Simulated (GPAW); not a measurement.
# Near-edge structure at the Se K edge of NaScSe2 (R-3m)

What does one-electron theory with a core hole give for the Se K edge of NaScSe2 (R-3m)?

Program: GPAW 26.7.0. Level of theory: X-ray absorption from dipole matrix elements to empty bands, plane-wave PAW PBE. Results are calculated unless marked as measured.

Most raw output is cut from this account.

**1. The structure**

The structure is trigonal, space group R-3m (No. 166). Conventional cell: a = 3.919 Å, b = 3.919 Å, c = 20.708 Å, α = 90.00°, β = 90.00°, γ = 120.00°. Se has 3 Sc at 2.72 Å and 3 Na at 2.98 Å nearest. Nearest to Sc lie 6 Se at 2.72 Å. Na has 6 Se at 2.98 Å nearest. Farther neighbours and most contacts between anions are not listed.

As a file:

```xyz
4
Lattice="1.9595 1.1313 6.9027 -1.9595 1.1313 6.9027 0.0000 -2.2627 6.9027" Properties=species:S:1:pos:R:3 pbc="T T T"
Se    0.0000    0.0000   15.7468
Se    0.0000    0.0000    4.9612
Sc    0.0000    0.0000   10.3540
Na    0.0000    0.0000    0.0000
```

**2. The field without a hole**

The ground state comes first: it tells whether the system has a gap, which decides how the excited electron is treated.

Input file scf.py:

```python
import numpy as np
from ase import Atoms
from ase.parallel import parprint, paropen
from gpaw import GPAW, PW, FermiDirac, Mixer, MixerDif, setup_paths
from gpaw.test import gen
setup_paths.insert(0, '.')
gen('Se', name='nch1s', xcname='PBE', corehole=(1, 0, 0), write_xml=True)
from gpaw.mpi import world
world.barrier()

atoms = Atoms('Se2ScNa',
    cell=[[1.95954997, 1.1313467, 6.90267],
     [-1.95954997, 1.1313467, 6.90267],
     [0, -2.2626934, 6.90267]],
    scaled_positions=[[0.76042, 0.76042, 0.76042],
     [0.23958, 0.23958, 0.23958],
     [0.5, 0.5, 0.5],
     [0, 0, 0]],
    pbc=True)
atoms.calc = calc = GPAW(legacy_gpaw=True, mode=PW(500, force_complex_dtype=True), xc='PBE', setups={0: 'nch1s'},
    kpts={'size': (7, 7, 7), 'gamma': True}, occupations=FermiDirac(0.05),
    charge=0, mixer=Mixer(0.1, 5, 50), maxiter=150,
    convergence={'density': 0.0001, 'eigenstates': 1e-6}, txt='scf.txt')
energy = atoms.get_potential_energy() + calc.get_reference_energy()
ef = calc.get_fermi_level()
out = dict(energy=energy, fermi=ef, forces=atoms.get_forces().tolist())
parprint(f'all-electron energy {energy:.4f} eV, Fermi level {ef:.4f} eV')
ev = np.array([[calc.get_eigenvalues(k, s) for k in range(len(calc.get_ibz_k_points()))] for s in range(calc.get_number_of_spins())])
out['homo'], out['lumo'], out['counts'] = ev[ev < ef].max(), ev[ev > ef].min(), sorted(set((ev < ef).sum((0, 2)).tolist()))
out['filled'] = (ev[:, 0] < ef).sum(1).tolist()
import json
with paropen('out.json', 'w') as f:
    json.dump(out, f)
```

Launch:

```sh
OMP_NUM_THREADS=1 mpirun -n 4 gpaw python scf.py
```

Run time: 48 s. Hardware: 4 MPI ranks of Intel Xeon Platinum 8488C (Sapphire Rapids), shared host; peak memory 0.31 GiB; 3.2 min of CPU time.

The mesh shows a gap of 1.30 eV, so the hole is first treated in a charged cell, without the excited electron.

**3. Spectrum without a core hole, Se atom 1**

This cheap baseline ignores the attraction of the hole: it shows the absorber's empty states as they are in the ground state. The data set with a hole of occupation 0 only carries the core orbital.

The absorber has 3 Sc at 2.72 Å and 3 Na at 2.98 Å (distorted octahedral, site symmetry 3m).

Input file xas.py:

```python
import numpy as np
from ase import Atoms
from ase.parallel import parprint, paropen
from gpaw import GPAW, PW, FermiDirac, Mixer, MixerDif, setup_paths
from gpaw.test import gen
setup_paths.insert(0, '.')
gen('Se', name='nch1s', xcname='PBE', corehole=(1, 0, 0), write_xml=True)
from gpaw.mpi import world
world.barrier()

atoms = Atoms('Se2ScNa',
    cell=[[1.95954997, 1.1313467, 6.90267],
     [-1.95954997, 1.1313467, 6.90267],
     [0, -2.2626934, 6.90267]],
    scaled_positions=[[0.76042, 0.76042, 0.76042],
     [0.23958, 0.23958, 0.23958],
     [0.5, 0.5, 0.5],
     [0, 0, 0]],
    pbc=True)
atoms.calc = calc = GPAW(legacy_gpaw=True, mode=PW(500, force_complex_dtype=True), xc='PBE', setups={0: 'nch1s'},
    kpts={'size': (7, 7, 7), 'gamma': True}, occupations=FermiDirac(0.02),
    charge=0, mixer=Mixer(0.1, 5, 50), maxiter=150,
    convergence={'density': 0.0001, 'eigenstates': 1e-6}, txt='scf.txt')
energy = atoms.get_potential_energy() + calc.get_reference_energy()
ef = calc.get_fermi_level()
out = dict(energy=energy, fermi=ef, forces=atoms.get_forces().tolist())
parprint(f'all-electron energy {energy:.4f} eV, Fermi level {ef:.4f} eV')
ev = np.array([[calc.get_eigenvalues(k, s) for k in range(len(calc.get_ibz_k_points()))] for s in range(calc.get_number_of_spins())])
out['homo'], out['lumo'], out['counts'] = ev[ev < ef].max(), ev[ev > ef].min(), sorted(set((ev < ef).sum((0, 2)).tolist()))
out['filled'] = (ev[:, 0] < ef).sum(1).tolist()

from ase.units import Ha
from gpaw.xas import dipole_matrix_elements
nb = int(calc.get_number_of_electrons() / 2) + 63
top, nb = nb, nb + 8 + nb // 12
nscf = calc.fixed_density(kpts={'size': (4, 4, 4), 'gamma': True}, nbands=nb,
    convergence={'bands': top, 'eigenstates': 5e-3}, maxiter=60, txt='nscf.txt')
cell = atoms.cell.array
ops = [cell.T @ U.T @ np.linalg.inv(cell.T) for U in nscf.wfs.kd.symmetry.op_scc]
filled = [15]  # bands filled in the ground state, by spin
E = np.arange(-25, 34, 0.1)
fwhm = np.interp(E, [4, 25], [2.33, 3.5])
Y, X, zero, highest = 0, 0, 1e9, 1e9
for spin in range(nscf.get_number_of_spins()):
    wfs = nscf.wfs
    mine = wfs.bd.get_slice()  # this rank's bands
    A = dipole_matrix_elements(wfs.setups[0])
    eps = np.zeros((wfs.kd.nibzkpts, nb))
    d = np.zeros((3, A.shape[1], wfs.kd.nibzkpts, nb), complex)
    for kpt in wfs.kpt_u:
        if kpt.s == spin and 0 in kpt.P_ani:
            eps[kpt.k, mine] = kpt.eps_n * Ha
            d[:, :, kpt.k, mine] = (kpt.weight * wfs.nspins / 2) ** 0.5 * np.inner(A, kpt.P_ani[0])
    world.sum(eps)
    world.sum(d)
    T = np.einsum('amkn,bmkn->abkn', d, d.conj()).real
    T = sum(np.einsum('ai,ijkn,bj->abkn', R, T, R) for R in ops) / len(ops)
    empty = np.ones_like(eps, bool) & (np.arange(nb) >= filled[spin])
    zero, highest = min(zero, eps[empty].min()), min(highest, eps[:, top - 1].min())
    lines = [(eps, T, empty)] if spin == 0 else lines + [(eps, T, empty)]
for eps, T, empty in lines:
    f = np.einsum('aakn->akn', T).reshape(3, -1)
    x = eps.ravel() - zero
    w = np.interp(x, E, fwhm) / 2.35482
    g = np.exp(-0.5 * ((E[:, None] - x) / w) ** 2) / (w * (2 * np.pi) ** 0.5)
    Y = Y + (f * empty.ravel()) @ g.T
    X = X + (f * ~empty.ravel()) @ g.T
out.update(E=E.round(2).tolist(), xas=Y.tolist(), xes=X.tolist(), zero=zero, valid=highest - zero, nk=len(eps), nb=nb)
for i in range(0, len(E), 10):
    parprint(f'{E[i]:7.2f}', *(f'{v:10.3e}' for v in Y[:, i]))
import json
with paropen('out.json', 'w') as f:
    json.dump(out, f)
```

Launch:

```sh
OMP_NUM_THREADS=1 mpirun -n 4 gpaw python xas.py
```

It took 67 s on 4 MPI ranks; peak memory 0.38 GiB; 4.4 min of CPU time.

The Se K spectrum, Se atom 1, no core hole (energy from the lowest empty level; intensity scaled to a mean of 1 over the first 20 eV; polarised curves are means over the symmetry-equivalent atoms):

| E (eV) | isotropic | ε ⊥ c | ε ∥ c |
| --- | --- | --- | --- |
| -2.00 | 0.01 | 0.00 | 0.01 |
| -1.25 | 0.03 | 0.02 | 0.06 |
| -0.50 | 0.12 | 0.10 | 0.17 |
| 0.25 | 0.30 | 0.28 | 0.35 |
| 1.00 | 0.55 | 0.56 | 0.52 |
| 1.75 | 0.78 | 0.85 | 0.64 |
| 2.50 | 0.89 | 0.97 | 0.73 |
| 3.25 | 0.84 | 0.84 | 0.83 |
| 4.00 | 0.77 | 0.65 | 1.00 |
| 4.75 | 0.84 | 0.66 | 1.19 |
| 5.50 | 1.04 | 0.91 | 1.30 |
| 6.25 | 1.32 | 1.33 | 1.30 |
| 7.00 | 1.58 | 1.73 | 1.28 |
| 7.75 | 1.66 | 1.83 | 1.31 |
| 8.50 | 1.51 | 1.61 | 1.31 |
| 9.25 | 1.26 | 1.28 | 1.21 |
| 10.00 | 1.06 | 1.04 | 1.10 |
| 10.75 | 1.03 | 1.00 | 1.08 |
| 11.50 | 1.09 | 1.09 | 1.10 |
| 12.25 | 1.16 | 1.19 | 1.11 |
| 13.00 | 1.17 | 1.21 | 1.10 |
| 13.75 | 1.11 | 1.12 | 1.10 |
| 14.50 | 1.00 | 0.94 | 1.11 |
| 15.25 | 0.87 | 0.75 | 1.10 |
| 16.00 | 0.76 | 0.61 | 1.05 |
| 16.75 | 0.70 | 0.56 | 0.98 |
| 17.50 | 0.71 | 0.60 | 0.92 |
| 18.25 | 0.79 | 0.75 | 0.87 |
| 19.00 | 0.93 | 0.97 | 0.85 |
| 19.75 | 1.10 | 1.21 | 0.86 |
| 20.50 | 1.21 | 1.37 | 0.91 |
| 21.25 | 1.23 | 1.36 | 0.96 |
| 22.00 | 1.12 | 1.20 | 0.97 |
| 22.75 | 0.95 | 0.96 | 0.92 |
| 23.50 | 0.79 | 0.75 | 0.87 |
| 24.25 | 0.69 | 0.61 | 0.84 |
| 25.00 | 0.66 | 0.57 | 0.86 |
| 25.75 | 0.70 | 0.59 | 0.90 |
| 26.50 | 0.78 | 0.70 | 0.94 |
| 27.25 | 0.92 | 0.90 | 0.96 |
| 28.00 | 1.09 | 1.15 | 0.96 |
| 28.75 | 1.25 | 1.40 | 0.95 |
| 29.50 | 1.34 | 1.55 | 0.93 |
| 30.25 | 1.32 | 1.52 | 0.93 |
| 31.00 | 1.21 | 1.34 | 0.94 |
| 31.75 | 1.07 | 1.11 | 0.98 |

Main maxima below 30 eV (height): 2.6 eV (0.89), 7.6 eV (1.66), 12.8 eV (1.18), 21.0 eV (1.24) and 29.8 eV (1.35). A K edge sees empty p states; the first features are Se p mixed into the empty d states of the Sc neighbours, and the broad ones above probably into the cations' higher empty bands.

The same matrix elements for filled bands give the Se K emission of Se atom 1 (ground-state approximation; energy from the lowest empty level, largest value 1):

| E (eV) | emission |
| --- | --- |
| -24.00 | 0.00 |
| -23.25 | 0.00 |
| -22.50 | 0.00 |
| -21.75 | 0.00 |
| -21.00 | 0.00 |
| -20.25 | 0.00 |
| -19.50 | 0.00 |
| -18.75 | 0.00 |
| -18.00 | 0.00 |
| -17.25 | 0.00 |
| -16.50 | 0.00 |
| -15.75 | 0.00 |
| -15.00 | 0.00 |
| -14.25 | 0.00 |
| -13.50 | 0.00 |
| -12.75 | 0.00 |
| -12.00 | 0.00 |
| -11.25 | 0.00 |
| -10.50 | 0.00 |
| -9.75 | 0.00 |
| -9.00 | 0.00 |
| -8.25 | 0.00 |
| -7.50 | 0.01 |
| -6.75 | 0.04 |
| -6.00 | 0.15 |
| -5.25 | 0.37 |
| -4.50 | 0.65 |
| -3.75 | 0.91 |
| -3.00 | 1.00 |
| -2.25 | 0.82 |
| -1.50 | 0.48 |
| -0.75 | 0.20 |
| 0.00 | 0.06 |
| 0.75 | 0.01 |
| 1.50 | 0.00 |
| 2.25 | 0.00 |
| 3.00 | 0.00 |

Emission maxima: -3.2 eV (1.00).

**4. Reference energy of the supercell**

The photon energy needs a difference of total energies, so the cell and mesh of the coming hole run are first run without a hole.

scf.py: that of step 2 with these lines changed.

```diff
@@ -10,13 +10,21 @@
 
-atoms = Atoms('Se2ScNa',
-    cell=[[1.95954997, 1.1313467, 6.90267],
-     [-1.95954997, 1.1313467, 6.90267],
-     [0, -2.2626934, 6.90267]],
-    scaled_positions=[[0.76042, 0.76042, 0.76042],
-     [0.23958, 0.23958, 0.23958],
-     [0.5, 0.5, 0.5],
-     [0, 0, 0]],
+atoms = Atoms('Se6Sc3Na3',
+    cell=[[0, 6.7880802, 0],
+     [5.8786499, 3.3940401, 0],
+     [-1.95954997, -1.1313467, -6.90267]],
+    scaled_positions=[[0, 0.23958, 0.71874],
+     [0.33333333, 0.57291333, 0.71874],
+     [0.66666667, 0.90624667, 0.71874],
+     [0, 0.76042, 0.28126],
+     [0.33333333, 0.09375333, 0.28126],
+     [0.66666667, 0.42708667, 0.28126],
+     [0, 0.5, 0.5],
+     [0.33333333, 0.83333333, 0.5],
+     [0.66666667, 0.16666667, 0.5],
+     [0, 0, 0],
+     [0.33333333, 0.33333333, 0],
+     [0.66666667, 0.66666667, 0]],
     pbc=True)
 atoms.calc = calc = GPAW(legacy_gpaw=True, mode=PW(500, force_complex_dtype=True), xc='PBE', setups={0: 'nch1s'},
-    kpts={'size': (7, 7, 7), 'gamma': True}, occupations=FermiDirac(0.05),
+    kpts={'size': (3, 3, 2), 'gamma': True}, occupations=FermiDirac(0.02),
     charge=0, mixer=Mixer(0.1, 5, 50), maxiter=150,
```

Launch:

```sh
OMP_NUM_THREADS=1 mpirun -n 4 gpaw python scf.py
```

Wall time 27 s (4 MPI ranks); peak memory 0.27 GiB; 1.8 min of CPU time.

Reference energy: -472301.679 eV with the cores included.

**5. Spectrum with FCH, Se atom 1**

The holes are 6.8 Å apart. In GPAW the data set carries the hole's charge, so charge=0 means a charged cell and charge=-1 a neutral one. The excited electron is left out and a uniform background balances the charge. After the field has converged, empty bands are computed with the density fixed and the dipole matrix elements are summed.

xas.py: that of step 3 with these lines changed.

```diff
@@ -6,3 +6,3 @@
 setup_paths.insert(0, '.')
-gen('Se', name='nch1s', xcname='PBE', corehole=(1, 0, 0), write_xml=True)
+gen('Se', name='fch1s', xcname='PBE', corehole=(1, 0, 1), write_xml=True)
 from gpaw.mpi import world
@@ -10,13 +10,21 @@
 
-atoms = Atoms('Se2ScNa',
-    cell=[[1.95954997, 1.1313467, 6.90267],
-     [-1.95954997, 1.1313467, 6.90267],
-     [0, -2.2626934, 6.90267]],
-    scaled_positions=[[0.76042, 0.76042, 0.76042],
-     [0.23958, 0.23958, 0.23958],
-     [0.5, 0.5, 0.5],
-     [0, 0, 0]],
+atoms = Atoms('Se6Sc3Na3',
+    cell=[[0, 6.7880802, 0],
+     [5.8786499, 3.3940401, 0],
+     [-1.95954997, -1.1313467, -6.90267]],
+    scaled_positions=[[0, 0.23958, 0.71874],
+     [0.33333333, 0.57291333, 0.71874],
+     [0.66666667, 0.90624667, 0.71874],
+     [0, 0.76042, 0.28126],
+     [0.33333333, 0.09375333, 0.28126],
+     [0.66666667, 0.42708667, 0.28126],
+     [0, 0.5, 0.5],
+     [0.33333333, 0.83333333, 0.5],
+     [0.66666667, 0.16666667, 0.5],
+     [0, 0, 0],
+     [0.33333333, 0.33333333, 0],
+     [0.66666667, 0.66666667, 0]],
     pbc=True)
-atoms.calc = calc = GPAW(legacy_gpaw=True, mode=PW(500, force_complex_dtype=True), xc='PBE', setups={0: 'nch1s'},
-    kpts={'size': (7, 7, 7), 'gamma': True}, occupations=FermiDirac(0.02),
+atoms.calc = calc = GPAW(legacy_gpaw=True, mode=PW(500, force_complex_dtype=True), xc='PBE', setups={0: 'fch1s'},
+    kpts={'size': (3, 3, 2), 'gamma': True}, occupations=FermiDirac(0.02),
     charge=0, mixer=Mixer(0.1, 5, 50), maxiter=150,
@@ -33,5 +41,5 @@
 from gpaw.xas import dipole_matrix_elements
-nb = int(calc.get_number_of_electrons() / 2) + 63
+nb = int(calc.get_number_of_electrons() / 2) + 181
 top, nb = nb, nb + 8 + nb // 12
-nscf = calc.fixed_density(kpts={'size': (4, 4, 4), 'gamma': True}, nbands=nb,
+nscf = calc.fixed_density(kpts={'size': (3, 3, 2), 'gamma': True}, nbands=nb,
     convergence={'bands': top, 'eigenstates': 5e-3}, maxiter=60, txt='nscf.txt')
@@ -39,4 +47,4 @@
 ops = [cell.T @ U.T @ np.linalg.inv(cell.T) for U in nscf.wfs.kd.symmetry.op_scc]
-filled = [15]  # bands filled in the ground state, by spin
-E = np.arange(-25, 34, 0.1)
+filled = [45]  # bands filled in the ground state, by spin
+E = np.arange(-6, 34, 0.1)
 fwhm = np.interp(E, [4, 25], [2.33, 3.5])
```

Launch:

```sh
OMP_NUM_THREADS=1 mpirun -n 4 gpaw python xas.py
```

Run time: 99 s. Hardware: 4 MPI ranks; peak memory 0.41 GiB; 6.6 min of CPU time.

The Se K spectrum, Se atom 1, full core hole (charged cell) (energy from the lowest empty level; intensity scaled to a mean of 1 over the first 20 eV; polarised curves are means over the symmetry-equivalent atoms):

| E (eV) | isotropic | ε ⊥ c | ε ∥ c |
| --- | --- | --- | --- |
| -2.00 | 0.01 | 0.01 | 0.01 |
| -1.25 | 0.05 | 0.05 | 0.06 |
| -0.50 | 0.17 | 0.17 | 0.17 |
| 0.25 | 0.39 | 0.40 | 0.35 |
| 1.00 | 0.64 | 0.69 | 0.53 |
| 1.75 | 0.80 | 0.87 | 0.66 |
| 2.50 | 0.81 | 0.83 | 0.75 |
| 3.25 | 0.77 | 0.71 | 0.89 |
| 4.00 | 0.89 | 0.76 | 1.16 |
| 4.75 | 1.13 | 0.99 | 1.40 |
| 5.50 | 1.32 | 1.27 | 1.42 |
| 6.25 | 1.44 | 1.52 | 1.30 |
| 7.00 | 1.53 | 1.69 | 1.20 |
| 7.75 | 1.53 | 1.69 | 1.19 |
| 8.50 | 1.40 | 1.50 | 1.21 |
| 9.25 | 1.21 | 1.23 | 1.16 |
| 10.00 | 1.03 | 1.01 | 1.07 |
| 10.75 | 0.93 | 0.90 | 1.00 |
| 11.50 | 0.91 | 0.86 | 1.00 |
| 12.25 | 0.91 | 0.84 | 1.04 |
| 13.00 | 0.89 | 0.80 | 1.06 |
| 13.75 | 0.85 | 0.76 | 1.04 |
| 14.50 | 0.84 | 0.75 | 1.01 |
| 15.25 | 0.88 | 0.81 | 1.00 |
| 16.00 | 0.93 | 0.91 | 0.98 |
| 16.75 | 0.96 | 0.98 | 0.92 |
| 17.50 | 0.96 | 1.01 | 0.86 |
| 18.25 | 0.94 | 0.98 | 0.86 |
| 19.00 | 0.94 | 0.96 | 0.91 |
| 19.75 | 0.96 | 0.97 | 0.95 |
| 20.50 | 0.99 | 1.00 | 0.95 |
| 21.25 | 0.98 | 1.01 | 0.92 |
| 22.00 | 0.95 | 0.98 | 0.89 |
| 22.75 | 0.93 | 0.95 | 0.90 |
| 23.50 | 0.94 | 0.95 | 0.92 |
| 24.25 | 0.96 | 0.97 | 0.95 |
| 25.00 | 0.99 | 0.99 | 0.98 |
| 25.75 | 1.01 | 1.01 | 1.00 |
| 26.50 | 1.02 | 1.03 | 1.01 |
| 27.25 | 1.05 | 1.07 | 1.00 |
| 28.00 | 1.08 | 1.13 | 0.98 |
| 28.75 | 1.10 | 1.17 | 0.96 |
| 29.50 | 1.09 | 1.16 | 0.96 |
| 30.25 | 1.08 | 1.12 | 1.01 |
| 31.00 | 1.09 | 1.09 | 1.09 |
| 31.75 | 1.12 | 1.10 | 1.17 |

Main maxima below 30 eV (height): 2.2 eV (0.82), 7.4 eV (1.54), 17.0 eV (0.96) and 20.8 eV (0.99). 

**6. Spectrum with XCH, Se atom 1**

The holes are 6.8 Å apart. In GPAW the data set carries the hole's charge, so charge=0 means a charged cell and charge=-1 a neutral one. The excited electron is kept in the cell, where it fills the lowest empty states and screens the hole. After the field has converged, empty bands are computed with the density fixed and the dipole matrix elements are summed.

Changed against the first core-hole run: core hole to XCH, with the smearing that suits a partly filled band.

xas.py: that of step 5 with these lines changed.

```diff
@@ -28,4 +28,4 @@
 atoms.calc = calc = GPAW(legacy_gpaw=True, mode=PW(500, force_complex_dtype=True), xc='PBE', setups={0: 'fch1s'},
-    kpts={'size': (3, 3, 2), 'gamma': True}, occupations=FermiDirac(0.02),
-    charge=0, mixer=Mixer(0.1, 5, 50), maxiter=150,
+    kpts={'size': (3, 3, 2), 'gamma': True}, occupations=FermiDirac(0.04),
+    charge=-1, mixer=Mixer(0.1, 5, 50), maxiter=150,
     convergence={'density': 0.0001, 'eigenstates': 1e-6}, txt='scf.txt')
```

It took 99 s on 4 MPI ranks; peak memory 0.41 GiB; 6.5 min of CPU time.

[end of part 1 of 2]

[Logs are printed without paths, hosts, clocks, repeated set-up lines and the standing remarks that a program may print on its own settings, such as how far it seeks lower states.]

[Hosts, paths, dates, database ids (printed as entryN), source tags and the programs' standing remarks are cut or masked in the printed files.]

[Lists of maxima count a maximum above −3 eV only where it reaches 4 % of the highest in the window and stands out from its surroundings by 2 % of it (1.5 % where it reaches 55 %); shoulders and weaker maxima are passed over, and of the rest the first, up to two pre-edge ones and the few strongest are named.]
